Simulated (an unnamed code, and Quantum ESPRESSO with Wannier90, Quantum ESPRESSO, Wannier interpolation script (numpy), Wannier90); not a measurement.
# FeNi: Hall conductivities by two programs

The same cell of FeNi goes through two programs. Which numbers are robust?

Method: PBE, plane waves, spinors with spin–orbit coupling; Wannier interpolation, in the unnamed code, and Quantum ESPRESSO with Wannier90.

## 1. Starting point

Symmetry: P4/mmm, No. 123, tetragonal system. Conventional cell: a = 2.533 Å, b = 2.533 Å, c = 3.582 Å, α = 90.00°, β = 90.00°, γ = 90.00°. Fe has 8 Ni at 2.53 Å and 4 Fe at 2.53 Å nearest. Nearest to Ni lie 8 Fe at 2.53 Å and 4 Ni at 2.53 Å. Farther neighbours are not listed.

The cell is taken from the Crystallography Open Database. 

## 2. The state with spin–orbit coupling, the unnamed code

Without spin–orbit coupling the anomalous Hall conductivity of a collinear magnet vanishes, so the run uses two-component states. It also sets the energy scale for the windows of the Wannier step. With the coupling on, the direction of the moments lowers the symmetry and decides which components may be finite. A path through the zone is solved too, as a test for the model.

Starting order: parallel moments, majority spin along (1.00, 0.00, 0.00).

input.yaml

```yaml
crystal:
  lattice:
    - [2.533, 0.0, 0.0]
    - [0.0, 2.533, 0.0]
    - [0.0, 0.0, 3.582]
  atoms:
    - { symbol: Fe, position: [0.0, 0.0, 0.0], spin: 2.8, spin_axis: [1.0, 0.0, 0.0] }
    - { symbol: Ni, position: [0.5, 0.5, 0.5], spin: 0.8, spin_axis: [1.0, 0.0, 0.0] }
kpoints:
  mp_grid: { grid: [8, 8, 6] }
  band_path:
    path:
      - [0.0, 0.0, 0.0]
      - [0.0, 0.5, 0.0]
      - [0.5, 0.5, 0.0]
      - [0.0, 0.0, 0.0]
      - [0.0, 0.0, 0.5]
      - [0.0, 0.5, 0.5]
    npoints: 15
scf:
  occupations: { method: fermi_dirac, width: 0.05 }
  n_extra_bands: 20
  max_iter: 120
hamiltonian:
  xc: pbe
  pseudopotentials: { kind: nc_fr }
magnetization:
  noncollinear: true
  spin_orbit: true
basis:
  ecutwfc: 1070.0
output:
  write_bands: true
  eigenvalues: true
checkpoint:
  write: ck
```

The run is started by

```bash
$ dft run input.yaml --threads 4 --pin off --max-ram 8192MiB --backend cpu --events-out ev --progress --plain --runs-dir out
```

Numbers of over 12 decimals in the logs are rounded to 6 here.

Log:

```text
Warning: basis.ecutwfc = 1070 eV is below the records' recommended 1333.357926 eV, and the density's cutoff is lower with it unless basis.ecutrho_ratio is high enough to keep the records' density cutoff: compare with a run at a higher cutoff
scf.n_extra_bands = 20 over 34 filled bands (N_el = 34.0): the run solves 54 bands
Engine: dft, aarch64-unknown-linux-gnu
Pseudopotentials: kind: nc_fr
[...]
k-point 0: bands = [... 30 lower, 17.2793, 17.4456, 17.4625, 17.6542, 18.5155, 19.8272, 19.8306, 20.2638, ... 16 higher]
  k-point 1: bands = [... 30 lower, 17.2042, 17.2715, 17.3027, 17.6706, 18.1755, 18.8272, 19.4472, 19.6492, ... 16 higher]
  k-point 2: bands = [... 30 lower, 16.8395, 17.0083, 17.0492, 17.1340, 17.1862, 17.6976, 18.6705, 19.2617, ... 16 higher]
  k-point 99: bands = [... 30 lower, 17.2796, 17.3476, 17.6888, 18.4591, 19.3884, 20.5326, 25.5508, 25.5513, ... 16 higher]
[key lines of the parts left out:]
SCF converged after 15 iterations
Magnetization: |M| = 3.3964 μB,  M = (+3.3964, -0.0000, +0.0000) μB
Free energy (F): -7975.456647 eV
Fermi energy:    18.004746 eV
```

It took 97 s on 4 threads of Arm Neoverse N1, shared host; peak memory 0.87 GiB; 6.3 min of CPU time.

This step gave:

| Quantity | Value |
| --- | --- |
| Fermi energy | 18.00 eV |
| magnetization | 3.396 μB |

The run ends ferromagnetic, in the typed pattern.

The cutoff lies under the one recommended for these potentials, to save time; total energies need not be converged at it.

## 3. The Wannier set

Hall sums need up to millions of k-points, far too many to solve directly. Wannier functions carry the Hamiltonian from a coarse mesh to any point. States in the frozen window are kept exactly on the mesh, and the wide outer window gives the s and p orbitals states to project on.

Trial orbitals: Fe 4s, Fe 4p, Fe 3d, Ni 4s, Ni 4p and Ni 3d (36 spinor functions). The windows are counted from the Fermi energy of the run before: outer to 48.0 eV above it, frozen to 3.0 eV.

input.yaml, the sections that differ from step 2:

```yaml
kpoints:
  mp_grid: { grid: [8, 8, 6] }
checkpoint:
  read: ck
  post_process_only: true
output:
  wannier:
    kmesh: [5, 5, 4]
    projections:
      - { species: Fe, l: s, shell: 4 }
      - { species: Fe, l: p, shell: 4 }
      - { species: Fe, l: d, shell: 3 }
      - { species: Ni, l: s, shell: 4 }
      - { species: Ni, l: p, shell: 4 }
      - { species: Ni, l: d, shell: 3 }
    seedname: w
    disentanglement:
      window: [9.1, 66.0]
      frozen_window: [9.1, 21.0]
      conv_tol: 1.0e-07
      mix: 1.0
    minimise: true
    conv_tol: 1.0e-05
    max_iter: 1500
    write_tb: true
    ahc: { kmesh: [20, 20, 16], sigma_tolerance_s_per_cm: 10.0 }
# crystal, scf, hamiltonian, magnetization, basis: as in step 2
```

Log:

```text
[...]
Fe: the file doesn't list 4p, so it is added from the neutral free atom
Ni: the file doesn't list 4p, so it is added from the neutral free atom
[...]
Crystal: 2 atoms, lattice volume = 22.982 Å³
Basis set: ecut = 1070 eV, 1875 PW (Γ)
Bands: 54, of which v1, the nominal top of the filled ones, is band 34 counted from 1 (33 counted from 0)
Symmetry: 4 space group operations + 4 with time reversal
[...]
WARN: <dir> 2022 periodic images of 1938 elements of H(R) lie 4.88e-4 to 1.95e-3 Å beyond their element's nearest image, near the 9.77e-4 Å window within which an element is shared among its images; whether they share it moves the interpolated H(k) by 4.2e-2 eV (Frobenius norm, root mean square over the Brillouin zone); at the model's own mesh points H(k) does not change
[key lines of the parts left out:]
Magnetization: |M| = 3.3964 μB,  M = (+3.3964, +0.0000, +0.0000) μB
Free energy (F): -7975.456647 eV
Fermi energy:    18.004746 eV
```

Run time: 4.5 min. Hardware: 4 threads; peak memory 1.2 GiB; 17 min of CPU time.

Numbers from this step:

```yaml
gauge_invariant_spread: 19.83 Å²
total_spread: 25.35 Å²
line_searches_of_the_spread: 45
subspace_iterations: 53
mean_miss_of_frozen_states_between_mesh_points: 0.006576 eV
```

The run warns that some states missed the solver's threshold; the test on the path below shows whether that reached the model.

## 4. Berry-phase sums

The Berry curvature peaks sharply where spin–orbit coupling splits states near the Fermi energy, so the sum is repeated on finer meshes, and a temperature smooths the occupation step.

A script picks the subspace from the projections, lowers the spread by a short descent, and takes spin and orbital operators from the orthonormalised projections. Pairs of states closer than 0.02 eV are damped in the spin and orbital sums (the key broadening serves the optics alone). Meshes are rounded to multiples of the Wannier mesh, and the results are averaged over the point group, which imposes its zeros and equalities. The tops of the windows are set anew from the energies on the Wannier mesh. The key l_leaves_out drops the listed p shells from the orbital operator. Vectors are given as (σ_yz, σ_zx, σ_xy). The axis is that of the majority spin, which the programs print as a positive magnetization (up less down electrons); the magnetic moment of electrons points against their spin, so papers that count along it give the other sign.

berry.in

```
seed = w
model = projections
fermi_energy = 18.00475
temperature = 300
threads = 4
electrons = 18
moments = 2.656 -0.000 0.000  0.724 -0.000 0.000
meshes = 25 25 20  55 55 44  80 80 64
reduce_mesh = true
outer_window = 9.1 64.26
frozen_window = 9.1 21.00
subspace_iterations = 15
spread_steps = 150
start = atomic
l_leaves_out = 2 5  # p shells of the metals
broadening = 0.2
plane = -0.5 -0.0 -0.5  1 0 0  0 0 1
plane_points = 61
node_window = 0.2
node_mesh = 14
tight_binding_limit = true
bands_file = bands.tsv
path = 0 0 0  0 0.5 0  0.5 0.5 0  0 0 0  0 0 0.5  0 0.5 0.5
check_window = 1.5
```

The run is started by

```bash
$ python berry.py berry.in
```

Log:

```text
Wannier interpolation of Berry-phase quantities

 bands 88, functions 36, k-points 100 (5 5 4), neighbours 6
 states in the outer window: 58 to 70; frozen: 20 to 24
 subspace: Omega_I = 20.0470 A^2 after 15 iterations; least singular value of the projections 7.46e-02; spread descent 30 steps; share on the trial orbitals 0.9902
 total spread 32.6254 A^2
   n      centre (A)                     spread (A^2)
   1    0.0000    0.0000    0.0000     1.3861
   2    0.0000    0.0000    0.0000     1.3861
   3    0.0000    0.0000    0.0000     1.5809
   4    0.0000    0.0000    0.0000     1.5809
   5    0.0000    0.0000    0.0000     1.5710
   6    0.0000    0.0000    0.0000     1.5710
[...]
sums are averaged over 8 operations of the point group (4 with time reversal)
 Fermi level of the model for 18 electrons at 300 K: 18.0681 eV (+63 meV from the typed one)

 bands on the path within 1.5 eV of the Fermi level: miss against the run's own, r.m.s. 14.4 meV, largest 99 meV (1454 levels)
 model ready after 32 s

 anomalous Hall conductivity at the Fermi level (S/cm)
   mesh            T = 0: yz          zx          xy    |  T: yz          zx          xy       seconds   points summed
   25   25   20       -271.6         0.0         0.0  |      -237.0         0.0         0.0      18.5     12500
   55   55   44       -270.6         0.0         0.0  |      -217.7         0.0         0.0      30.7     21600
   80   80   64       -188.8         0.0         0.0  |      -301.9         0.0         0.0     104.4     72900
 mesh 25 25 20: spin Hall z:xy x:yz y:zx     199.4      62.7     116.2; orbital    1636.9    1948.1    1640.5; Nernst   0.313   0.000   0.000
 mesh 55 55 44: spin Hall z:xy x:yz y:zx     162.3      59.7     199.3; orbital    1649.9    1974.0    1633.0; Nernst  -0.529   0.000   0.000
 mesh 80 80 64: spin Hall z:xy x:yz y:zx      91.7      65.7     162.3; orbital    1664.8    1976.7    1634.0; Nernst  -0.487   0.000   0.000
 without the off-diagonal position elements, mesh 55 55 44, at T:      -213.2         0.0         0.0
 largest part removed by the averaging on the shifted mesh 25 25 20 (noise of model and mesh): ahc 2, shc 26, ohc 2

 at the Fermi level, T = 300 K: states below 18.000, density of states 1.317 /eV a cell
 anomalous Nernst conductivity yz zx xy (A/(m K)):    -0.487     0.000     0.000
 plasma energies xx yy zz (eV):    6.569    6.581    6.209
 spin moment of the model (muB):    3.376    0.000    0.000
 orbital moment about the atoms (muB):   0.0993   0.0000   0.0000
 spin Hall conductivity ((hbar/e) S/cm); rows current, columns field
   x         0.0        0.0        0.0
             0.0        0.0       65.7
             0.0      -66.4        0.0
   y         0.0        0.0     -370.5
             0.0        0.0        0.0
           162.3        0.0        0.0
   z         0.0       91.7        0.0
          -131.9        0.0        0.0
             0.0        0.0        0.0
 orbital (atom-centred) Hall conductivity ((hbar/e) S/cm); rows current, columns field
   x         0.0        0.0        0.0
             0.0        0.0     1976.7
             0.0    -1631.7        0.0
   y         0.0        0.0    -1897.5
             0.0        0.0        0.0
          1634.0        0.0        0.0
   z         0.0     1664.8        0.0
         -1673.9        0.0        0.0
             0.0        0.0        0.0
[...]
curvature map on 61 x 61 points: largest |Omega| x y z (A^2)        3.6        0.0        1.4

 touching points of neighbouring bands within 0.2 eV: 9 found (14 s; the search isn't exhaustive)
    k (fractional)              lower band  E-EF (eV)  Chern number
  -0.5000   0.1505   0.0070       17       0.073 line or unresolved
  -0.5000  -0.1350  -0.0453       17      -0.052 line or unresolved
  -0.3798   0.2994   0.1937       17       0.137 line or unresolved
   0.3798  -0.2994   0.1937       17       0.137 line or unresolved
   0.3798   0.2994  -0.1937       17       0.137 line or unresolved
  -0.4470   0.1644   0.0000       17       0.125       -1
  -0.3798  -0.2994   0.1937       17       0.137 line or unresolved
   0.3798  -0.2994  -0.1937       17       0.137 line or unresolved
   0.3798   0.2994   0.1937       17       0.137 line or unresolved

 done after 230 s
```

The job ended after 3.8 min (4 threads; peak memory 0.43 GiB).

Counting electrons on the dense mesh moves the Fermi energy by +63 meV from the typed one; the mesh and smearing of the self-consistent run and the miss of the model all enter. All sums of the script use the moved value.

The model follows the run's bands within 1.5 eV of the Fermi energy to 14 meV r.m.s. and 99 meV at worst, inside the 50 and 400 meV that were set as limits.

On the meshes from coarse to fine the Hall conductivity along the spin axis at 300 K reads -237, -218 and -302 S/cm. The last step changes it by about 28 %, so the sum is not converged.

On the meshes from coarse to fine the spin Hall component x:yz at 300 K reads 63, 60 and 66 (hbar/e) S/cm. The last step changes it by about 9 %.

T = 300 K, mesh [80, 80, 64]. Anomalous Hall conductivity, yz against shift of the Fermi energy, zero at the neutral filling:

```tsv
shift of the Fermi energy (eV)	anomalous Hall conductivity, yz (S/cm)
-1.50	806
-1.35	-16.5
-1.20	-747
-1.05	-1039
-0.95	-1200
-0.80	-226
-0.65	-317
-0.50	-1357
-0.35	-406
-0.20	-350
-0.05	-323
0.00	-302
0.05	-255
0.20	-161
0.35	-269
0.50	-545
0.65	-181
0.80	-444
0.95	-306
1.05	-22.2
1.20	434
1.35	192
1.50	444
```

T = 300 K, mesh [80, 80, 64]. Spin Hall conductivity, x:yz against shift of the Fermi energy, zero at the neutral filling:

```tsv
shift of the Fermi energy (eV)	spin Hall conductivity, x:yz ((hbar/e) S/cm)
-1.50	133
-1.40	130
-1.35	160
-1.25	354
-1.20	566
-1.10	1017
-1.00	997
-0.95	1008
-0.85	1025
-0.75	816
-0.70	662
-0.60	468
-0.55	400
-0.45	316
-0.35	218
-0.30	167
-0.20	114
-0.10	83.3
-0.05	73.3
0.00	65.7
0.05	59.9
0.10	55.8
0.20	48.8
0.30	45.8
0.35	40.3
0.45	-56
0.55	-80.6
0.60	-21.6
0.70	27.3
0.75	12.3
0.85	-120
0.95	-69.1
1.00	-19.7
1.10	122
1.20	231
1.25	239
1.35	143
1.40	73.1
1.50	270
```

## 5. The state with spin–orbit coupling, Quantum ESPRESSO

The second program starts from the same cell and the same pattern of moments (typed as fractions of the valence charge, somewhat larger).

Starting order: parallel moments, majority spin along (1.00, 0.00, 0.00).

scf.in

```
&control
  calculation = 'scf', prefix = 'w', outdir = './tmp', pseudo_dir = './pseudo'
/
&system
  ibrav = 0, nat = 2, ntyp = 2
  ecutwfc = 83
  occupations = 'smearing', smearing = 'fd', degauss = 0.003675
  nbnd = 55
  noncolin = .true., lspinorb = .true.
  starting_magnetization(1) = 0.262, angle1(1) = 90.0000, angle2(1) = 0.0000
  starting_magnetization(2) = 0.067, angle1(2) = 90.0000, angle2(2) = 0.0000
/
&electrons
  conv_thr = 1e-09, mixing_beta = 0.4, mixing_mode = 'plain', electron_maxstep = 100
/
CELL_PARAMETERS angstrom
 2.53300000 0.00000000 0.00000000
 0.00000000 2.53300000 0.00000000
 0.00000000 0.00000000 3.58200000
ATOMIC_SPECIES
 Fe 1.0 Fe.upf
 Ni 1.0 Ni.upf
ATOMIC_POSITIONS crystal
 Fe 0.00000000 0.00000000 0.00000000
 Ni 0.50000000 0.50000000 0.50000000
K_POINTS automatic
 8 8 6 0 0 0
```

The run is started by

```bash
$ OMP_NUM_THREADS=1 mpirun -n 4 pw.x -nk 4 -in scf.in > scf.out
```

Log:

```text
[excerpt: banner, timings and solver notes left out]
Program PWSCF v.7.5 starts
     bravais-lattice index     =            0
     lattice parameter (alat)  =       4.7867  a.u.
     unit-cell volume          =     155.0931 (a.u.)^3
     number of atoms/cell      =            2
     number of atomic types    =            2
     number of electrons       =        34.00
     number of Kohn-Sham states=           55
[...]
Called by *egterg:
     Called by h_psi:
     General routines
     Parallel routines
=------------------------------------------------------------------------------=
   JOB DONE.
=------------------------------------------------------------------------------=
=------------------------------------------------------------------------------=
   JOB DONE.
=------------------------------------------------------------------------------=
[key lines of the parts left out:]
total magnetization       =     3.40     0.00    -0.00 Bohr mag/cell
!    total energy              =    -586.19190359 Ry
the Fermi energy is    18.0055 ev
convergence has been achieved in  13 iterations
```

Read from the output:

| Property | Result |
| --- | --- |
| Fermi energy | 18.01 eV |
| magnetization | 3.4, 0, 0 μB |
| absolute magnetization | 3.71 μB |

The run ends ferromagnetic, in the typed pattern.

## 6. States on the Wannier mesh

This interface needs every point of a uniform mesh, without symmetry, and many empty states for the outer window.

nscf.in

```
&control
  calculation = 'nscf', prefix = 'w', outdir = './tmp', pseudo_dir = './pseudo', verbosity = 'low'
/
&system
  ibrav = 0, nat = 2, ntyp = 2
  ecutwfc = 83
  occupations = 'smearing', smearing = 'fd', degauss = 0.003675
  nbnd = 90
  noncolin = .true., lspinorb = .true.
  starting_magnetization(1) = 0.262, angle1(1) = 90.0000, angle2(1) = 0.0000
  starting_magnetization(2) = 0.067, angle1(2) = 90.0000, angle2(2) = 0.0000
  nosym = .true., noinv = .true.
/
&electrons
  conv_thr = 1e-09, mixing_beta = 0.4, mixing_mode = 'plain', electron_maxstep = 100, diago_full_acc = .true.
/
CELL_PARAMETERS angstrom
 2.53300000 0.00000000 0.00000000
 0.00000000 2.53300000 0.00000000
 0.00000000 0.00000000 3.58200000
ATOMIC_SPECIES
 Fe 1.0 Fe.upf
 Ni 1.0 Ni.upf
ATOMIC_POSITIONS crystal
 Fe 0.00000000 0.00000000 0.00000000
 Ni 0.50000000 0.50000000 0.50000000
K_POINTS crystal
100
 0.0000000000 0.0000000000 0.0000000000 0.01000000
 0.0000000000 0.0000000000 0.2500000000 0.01000000
 0.0000000000 0.0000000000 0.5000000000 0.01000000
 ... (the rest of the uniform mesh)
```

The run is started by

```bash
$ OMP_NUM_THREADS=1 mpirun -n 4 pw.x -nk 4 -in nscf.in > nscf.out
```

Log:

```text
[excerpt: banner, timings and solver notes left out]
[banner, memory and clock lines left out]
     bravais-lattice index     =            0
     lattice parameter (alat)  =       4.7867  a.u.
     unit-cell volume          =     155.0931 (a.u.)^3
     number of atoms/cell      =            2
     number of atomic types    =            2
     number of electrons       =        34.00
     number of Kohn-Sham states=           90
     kinetic-energy cutoff     =      83.0000  Ry
     charge density cutoff     =     332.0000  Ry
[...]
new r_m :   0.4125 (alat units)  1.9744 (a.u.) for type    2
     The potential is recalculated from file :
     ./tmp/w.save/charge-density
     Starting wfcs are   40 randomized atomic wfcs +   50 random wfcs
     Band Structure Calculation
     End of band structure calculation
     Number of k-points >= 100: set verbosity='high' to print the bands.
     the Fermi energy is    18.0836 ev
     (compare with:    18.0055 eV, computed in scf)
     XML data file, pseudopotentials, collected wavefunctions
```

## 7. Overlaps, projections and spin matrices

Overlaps between neighbouring points give spreads and the position operator; the spin matrices serve the spin current.

pw2wan.in

```
&inputpp
  outdir = './tmp', prefix = 'w', seedname = 'w'
  write_mmn = .true., write_amn = .true., write_spn = .true., spn_formatted = .true.
/
```

The run is started by

```bash
$ OMP_NUM_THREADS=1 mpirun -n 4 pw2wannier90.x -in pw2wan.in > pw2wannier90.out
```

Log:

```text
[excerpt: banner, timings and solver notes left out]
[banner, memory and clock lines left out]
     Reading nscf_save data
     ./tmp/w.save/
     IMPORTANT: XC functional enforced from input :
     Exchange-correlation= PBE
                           (   1   4   3   4   0   0   0)
     Any further DFT definition will be discarded
     Please, verify this is what you really want
     Reading collected, re-writing distributed wavefunctions
      Spin CASE ( non-collinear )
  Wannier mode is: standalone
  -----------------
  *** Reading nnkp
  -----------------
[...]
0.000000    0.000000    0.000000  1  1  1    1.000000
[... cut ...]
  *** Compute  A projections
  Number of local k points =      100
  AMN calculated
  ---------------
  *** Compute  M
  ---------------
  Number of local k points =      100
  MMN calculated
  ------------------
  *** Compute  Spin
  ------------------
  Number of local k points =      100
  SPIN calculated
  *** Orbital terms are not computed
  *** SHC terms are not computed
  ----------------
  *** Write bands
  ----------------
  *** Plot info is not printed
  *** Parity info is not printed
  ------------
  *** Stop pp
  ------------
     Internal routines:
     Internal routines:
```

(Part 1 of 2 ends here.)

[Logs and program files are shortened in this print: banners, set-up blocks, solver, clock and traceback lines can be left out without a mark of their own.]

[Logs are printed without paths, hosts, clocks, repeated set-up lines and the standing remarks that a program may print on its own settings, such as how far it seeks lower states.]

[Hosts, paths, dates, database ids (printed as entryN), source tags and the programs' standing remarks are cut or masked in the printed files.]

[Where a cell is said to come from a database of computed structures, the database is the Materials Project.]

[Lattice constants of own cells that a recipe calls measured were typed without a cited source.]
